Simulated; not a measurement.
System: CsI (Pm-3m), space group Pm-3m.

```xyz
2
Lattice="4.5071 0.0000 0.0000 0.0000 4.5071 0.0000 0.0000 0.0000 4.5071" Properties=species:S:1:pos:R:3 pbc="T T T"
Cs    0.0000    0.0000    0.0000
I     2.2535    2.2535    2.2535
```

Computed with an electronic-structure code: DFT PBEsol, scalar-relativistic, plane waves, PAW. Settings: cutoff 420 eV, 6×6×6 k-mesh, fixed occupations. Spin-orbit coupling is left out, which can matter for the heavy elements here.

Question: Predict the static dielectric tensor (ions relaxed, fixed cell).

Cubic symmetry reduces a second-rank tensor to one number. Polar modes add to the electronic screening, so the static value lies above ε∞ (3.50 on average), here by 4.25. The static dielectric tensor (ions relaxed, fixed cell) is isotropic, 7.75.

Static dielectric tensor (ions relaxed, fixed cell):

```
7.75 0.00 0.00
0.00 7.75 0.00
0.00 0.00 7.75
```

Cost of the run (DFPT phonons, PBEsol, CsI, 2 atoms, k-mesh 6×6×6, cutoff 420 eV): 10 s of wall time on 4 threads of Arm Neoverse V2, shared host.

[Logs are printed without paths, hosts, clocks, repeated set-up lines and the standing remarks that a program may print on its own settings, such as how far it seeks lower states.]

[Hosts, paths, dates, database ids (printed as entryN), source tags and the programs' standing remarks are cut or masked in the printed files.]
